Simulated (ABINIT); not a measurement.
# CsI (Pm-3m): G0W0 with ABINIT, start to end, part 2 of 2

Wanted: ground state, empty states, screening and self-energy for CsI (Pm-3m).

ABINIT 10.8.3; PBE and many-body steps on it, plane waves. Known limits of the many-body steps: not at the basis limit; no spin-orbit coupling.

So far. Step 2 (Ground state): The gap is indirect, with the least direct gap 0.09 eV higher. Step 3 (Empty states on the mesh, 4×4×4 mesh, 128 bands): On this mesh the gap is 3.883 eV.

## Step 4: Screening, 4×4×4 mesh, 118 bands, screening to 108.8 eV

The RPA dielectric matrix is built and inverted for each q.

This step: RPA screening on PBE, plane waves, norm-conserving pseudopotentials.

Contents of run.abi:

```
acell 3*1.0 Angstrom
rprim 
  4.566700000000 0.000000000000 0.000000000000
  0.000000000000 4.566700000000 0.000000000000
  0.000000000000 0.000000000000 4.566700000000
ntypat 2
znucl 55 53
natom 2
typat 1 2
xred 
  0.000000000000 0.000000000000 0.000000000000
  0.500000000000 0.500000000000 0.500000000000
pp_dirpath "pseudos"
pseudos "Cs.upf, I.upf"
ecut 31
ngkpt 4 4 4
nshiftk 1
shiftk 0 0 0
kptopt 1
chksymbreak 0
istwfk *1
occopt 1
irdwfk 1
optdriver 3
nband 118
ecuteps 4
inclvkb 2
awtr 1
symchi 1
indata_prefix "in"
outdata_prefix "out"
tmpdata_prefix "tmp"
```

Run with:

```bash
OMP_NUM_THREADS=1 mpirun -n 8 abinit run.abi > log
```

Numbers of over 12 decimals in the logs are rounded to 6 here.

Output:

```text
.Version 10.8.3 of ABINIT. v10.8.2 released Aug 2026.

 Symmetries : space group Pm -3 m (#221); Bravais cP (primitive cubic)
[... echo of the input left out ...]
== DATASET  1 ==================================================================
-   mpi_nproc: 8, omp_nthreads: 1 (-1 if OMP is not activated)

--- !DatasetInfo
iteration_state: {dtset: 1, }
dimensions: {natom: 2, nkpt: 10, mband: 118, nsppol: 1, nspinor: 1, nspden: 1, mpw: 5400, }
cutoff_energies: {ecut:  31.0, pawecutdg:  -1.0, }
electrons: {nelect:   1.60000000E+01, charge:   0.00000000E+00, occopt:   1.00000000E+00, tsmear:   1.00000000E-02, }

 SCREENING: Calculation of the susceptibility and dielectric matrices

 Based on a program developped by R.W. Godby, V. Olevano, G. Onida, and L. Reining.
 Incorporated in ABINIT by V. Olevano, G.-M. Rignanese, and M. Torrent.
.Using double precision arithmetic ; gwpc =  8

[... cell and pseudopotentials left out ...]
--------------------------------------------------------------------------------

 ==== K-mesh for the wavefunctions ====
 Number of points in the irreducible wedge :    10
[... list of points left out ...]
 Together with 48 symmetry operations and time-reversal symmetry
 yields    64 points in the full Brillouin Zone.

 ==== Q-mesh for the screening function ====
 Number of points in the irreducible wedge :    10
[... list of points left out ...]
 Together with 48 symmetry operations and time-reversal symmetry
 yields    64 points in the full Brillouin Zone.

 setmesh: FFT mesh size selected  =    30x   30x   30
          total number of points  =        27000

 vcoul_init : cutoff-mode = AUXILIARY_FUNCTION
 q-points for optical limit:   1
     1)      0.000010    0.000020    0.000030

- screening: taking advantage of time-reversal symmetry
- Maximum band index for partially occupied states nbvw = 8
- Remaining bands to be divided among processors   nbcw = 110
- Number of bands treated by each node ~13

 Number of electrons calculated from density =   16.0000; Expected =   16.0000
 average of density, n =  0.024895
 r_s =    2.1245
 omega_plasma =   15.2200 [eV]

 calculating chi0 at frequencies [eV] :
  1    0.000000E+00    0.000000E+00
  2    0.000000E+00    1.521996E+01

--------------------------------------------------------------------------------
  q-point number  1        q = ( 0.000000, 0.000000, 0.000000) [r.l.u.]
--------------------------------------------------------------------------------
[... chi0 elements left out ...]
 For q-point:  0.000010 0.000020 0.000030
  dielectric constant =   3.1234
  dielectric constant without local fields =   3.8022

  Average fulfillment of the sum rule on Im[epsilon] for q-point    1 :     90.04  [%]
[... wings left out ...]
  q-point number  2        q = ( 0.250000, 0.000000, 0.000000) [r.l.u.]
--------------------------------------------------------------------------------
[... chi0 elements left out ...]
  Average fulfillment of the sum rule on Im[epsilon] for q-point    2 :    102.68  [%]

 [... 8 further q-points ...]
```

Wall time 11 s (8 MPI ranks of AMD EPYC 9R45, shared host); peak memory 1.8 GiB; 90 s of CPU time.

Numbers from this step:

- ε∞ with local fields, on this mesh, along the program's q direction: 3.123
- the same without local fields: 3.802
- plasma frequency: 15.22 eV
- plane waves in the screening matrix: 251

Local fields lower ε∞ by 18 %.

## Step 5: Self-energy, 4×4×4 mesh, 118 bands, screening to 108.8 eV

The self-energy is evaluated for the states that the input lists, and the levels follow from it, in one-shot runs by the linearised quasiparticle equation.

This step: G0W0 on PBE, plane waves, norm-conserving pseudopotentials.

Edit run.abi of step 4 so:

```diff
@@ -23,8 +23,17 @@
 irdwfk 1
-optdriver 3
+optdriver 4
 nband 118
+gwcalctyp 0
+ecutsigx 31
+symsigma 1
+nkptgw 2
+kptgw 
+  0.5000000000 0.5000000000 0.0000000000
+  0.0000000000 0.0000000000 0.0000000000
+bdgw 
+  6 10
+  6 11
 ecuteps 4
-inclvkb 2
-awtr 1
-symchi 1
+irdscr 1
+ppmodel 1
 indata_prefix "in"
```

Output:

```text
.Version 10.8.3 of ABINIT. v10.8.2 released Aug 2026.

 Symmetries : space group Pm -3 m (#221); Bravais cP (primitive cubic)
[... echo of the input left out ...]
== DATASET  1 ==================================================================
-   mpi_nproc: 8, omp_nthreads: 1 (-1 if OMP is not activated)

--- !DatasetInfo
iteration_state: {dtset: 1, }
dimensions: {natom: 2, nkpt: 10, mband: 118, nsppol: 1, nspinor: 1, nspden: 1, mpw: 5400, }
cutoff_energies: {ecut:  31.0, pawecutdg:  -1.0, }
electrons: {nelect:   1.60000000E+01, charge:   0.00000000E+00, occopt:   1.00000000E+00, tsmear:   1.00000000E-02, }

 SIGMA: Calculation of the GW corrections

 Based on a program developped by R.W. Godby, V. Olevano, G. Onida, and L. Reining.
 Incorporated in ABINIT by V. Olevano, G.-M. Rignanese, and M. Torrent.
.Using double precision arithmetic ; gwpc =  8

[... cell and pseudopotentials left out ...]
--------------------------------------------------------------------------------

 ==== K-mesh for the wavefunctions ====
 Number of points in the irreducible wedge :    10
[... list of points left out ...]
 Together with 48 symmetry operations and time-reversal symmetry
 yields    64 points in the full Brillouin Zone.

 ==== Q-mesh for screening function ====
 Number of points in the irreducible wedge :    10
[... list of points left out ...]
 Together with 48 symmetry operations and time-reversal symmetry
 yields    64 points in the full Brillouin Zone.

 vcoul_init : cutoff-mode = AUXILIARY_FUNCTION
 q-points for optical limit:   1
     1)      0.000010    0.000020    0.000030
 setmesh: FFT mesh size selected  =    45x   45x   45
          total number of points  =        91125

 Number of electrons calculated from density =   16.0000; Expected =   16.0000
 average of density, n =  0.024895
 r_s =    2.1245
 omega_plasma =   15.2200 [eV]

 === KS Band Gaps ===
  >>>> For spin  1
   Minimum direct gap =   3.9685 [eV], located at k-point      :   0.0000  0.0000  0.0000
   Fundamental gap    =   3.8826 [eV], Top of valence bands at :   0.5000  0.5000  0.0000
                                       Bottom of conduction at :   0.0000  0.0000  0.0000
 SIGMA fundamental parameters:
 PLASMON POLE MODEL  1
 number of plane-waves for SigmaX                 5257
 number of plane-waves for SigmaC and W            251
 number of plane-waves for wavefunctions          5257
 number of bands                                   118
 number of independent spin polarizations            1
 number of spinorial components                      1
 number of k-points in IBZ                          10
 number of q-points in IBZ                          10
 number of symmetry operations                      48
 number of k-points in BZ                           64
 number of q-points in BZ                           64
 number of frequencies for dSigma/dE                 9
 frequency step for dSigma/dE [eV]                0.25
 number of omega for Sigma on real axis              0
 max omega for Sigma on real axis  [eV]           0.00
 zcut for avoiding poles [eV]                     0.10

 EPSILON^-1 parameters (SCR file):
 dimension of the eps^-1 matrix on file            251
 dimension of the eps^-1 matrix used               251
 number of plane-waves for wavefunctions          5257
 number of bands                                   118
 number of q-points in IBZ                          10
 number of frequencies                               2
 number of real frequencies                          1
 number of imag frequencies                          1

 matrix elements of self-energy operator (all in [eV])

 Perturbative Calculation

--- !SelfEnergy_ee
iteration_state: {dtset: 1, }
kpoint     : [   0.500,    0.500,    0.000, ]
spin       : 1
KS_gap     :    4.255
QP_gap     :    5.986
Delta_QP_KS:    1.731
data: !SigmaeeData |
     Band     E0 <VxcDFT>   SigX SigC(E0)      Z dSigC/dE  Sig(E)    E-E0       E
        6   0.521 -10.693 -14.016   1.679   0.798  -0.254 -12.004  -1.311  -0.791
        7   0.521 -10.693 -14.016   1.679   0.798  -0.254 -12.004  -1.311  -0.791
        8   1.377 -11.175 -14.175   1.523   0.802  -0.247 -12.359  -1.184   0.192
        9   5.632  -6.875  -3.183  -3.043   0.842  -0.188  -6.328   0.547   6.178
       10   6.310  -7.494  -3.617  -3.059   0.839  -0.191  -6.808   0.686   6.996

--- !SelfEnergy_ee
iteration_state: {dtset: 1, }
kpoint     : [   0.000,    0.000,    0.000, ]
spin       : 1
KS_gap     :    3.968
QP_gap     :    5.687
Delta_QP_KS:    1.719
data: !SigmaeeData |
     Band     E0 <VxcDFT>   SigX SigC(E0)      Z dSigC/dE  Sig(E)    E-E0       E
        6   1.291 -11.162 -14.184   1.532   0.802  -0.246 -12.357  -1.195   0.095
        7   1.291 -11.162 -14.184   1.532   0.802  -0.246 -12.357  -1.195   0.095
        8   1.291 -11.162 -14.184   1.532   0.802  -0.246 -12.357  -1.195   0.095
        9   5.259  -6.867  -3.168  -3.080   0.845  -0.183  -6.344   0.524   5.783
       10   5.570  -6.929  -3.251  -3.002   0.841  -0.190  -6.360   0.569   6.139
       11   5.570  -6.929  -3.251  -3.002   0.841  -0.190  -6.360   0.569   6.139

== END DATASET(S) ==============================================================
================================================================================

 -outvars: echo values of variables after computation  --------
           etotal      0.0000000000E+00
            nband         118
             nkpt          10
          spgroup         221
 [... the other variables as echoed above ...]

 Calculation completed.
```

It took 7.5 s on 8 MPI ranks; peak memory 1.8 GiB.

This step gave:

- G0W0 gap on the points computed: 5.591 eV
- starting gap on the mesh: 3.883 eV
- k of the valence top: 0.5, 0.5, 0
- k of the conduction bottom: 0, 0, 0
- Z at the valence top: 0.802
- Z at the conduction bottom: 0.845
- least direct G0W0 gap on the computed points: 5.688 eV

The gap on the mesh goes from 3.88 eV to 5.59 eV, a correction of +1.71 eV.

Limits: finite bands, cutoff and mesh; no spin-orbit coupling. v1 is the top filled band, c1 the lowest empty one. The levels before and after the correction (eV, zero at the valence-band top of each column):

```
           conduction bottom  valence top
Kohn-Sham               3.88         0.00
     G0W0               5.59         0.00
```

```
                       level  energy (eV)
Kohn-Sham  (0.5 0.5 0) v3-v2       -0.856
Kohn-Sham     (0.5 0.5 0) v1        0.000
Kohn-Sham     (0.5 0.5 0) c1        4.255
Kohn-Sham     (0.5 0.5 0) c2        4.933
Kohn-Sham            Γ v3-v1       -0.086
Kohn-Sham               Γ c1        3.883
Kohn-Sham            Γ c2-c3        4.194
     G0W0  (0.5 0.5 0) v3-v2       -0.983
     G0W0     (0.5 0.5 0) v1        0.000
     G0W0     (0.5 0.5 0) c1        5.986
     G0W0     (0.5 0.5 0) c2        6.804
     G0W0            Γ v3-v1       -0.097
     G0W0               Γ c1        5.591
     G0W0            Γ c2-c3        5.947
```

## Step 6: Where the time went

Times are wall times on 8 MPI ranks of AMD EPYC 9R45, shared host, good to a factor of about two.

```
                    step   time  share  memory (GiB)
            ground state  5.7 s    9 %          0.72
empty states on the mesh   39 s   61 %           0.7
               screening   11 s   18 %           1.8
             self-energy  7.5 s   12 %           1.8
```

## Step 7: Outcome

| Quantity | Value |
| --- | --- |
| PBE gap | 3.88 eV, indirect |
| G0W0 gap on the mesh | 5.59 eV |
| GW settings | 4×4×4 mesh, 118 bands, screening to 108.8 eV, Godby-Needs plasmon pole |
| known limits | not at the basis limit; no spin-orbit coupling |

In words: G0W0 moves the gap on the mesh from 3.88 eV to 5.59 eV (+1.71 eV), with Z of 0.80 and 0.84 at the edges. Local fields lower the RPA ε∞ on this mesh from 3.80 to 3.12. Only 2 of the mesh's irreducible points were corrected, so a valley elsewhere could overtake. The dearest step here is «empty states on the mesh». Bands and cutoff are finite, so the gap is not at the basis limit. The miss can reach some tenths of an eV and take either sign; the mesh is an error of its own. In the G0W0 run levels were corrected at 2 k points alone, so a gap called «on the mesh» is the least over those, and an edge elsewhere would be missed. The many-body steps are scalar-relativistic: spin-orbit coupling is not in them.

[Paths, hosts, dates, memory and timing lines, banners, echoed tables and standing remarks are left out of the program output.]

[Logs are printed without paths, hosts, clocks, repeated set-up lines and the standing remarks that a program may print on its own settings, such as how far it seeks lower states.]

[Runs of the session that timed out or met a known fault of the program may be left out.]

[Hosts, paths, dates, database ids (printed as entryN), source tags and the programs' standing remarks are cut or masked in the printed files.]

[G0W0 gaps are taken among the corrected bands and points alone; a level outside them can change the order at an edge.]

[Where the unnamed code stands beside ABINIT at settings called matched, ABINIT's density can come from a denser mesh and the files from another edition; pairs whose starting gaps differed by over 0.03 eV were left out, so agreement reads better than it is.]
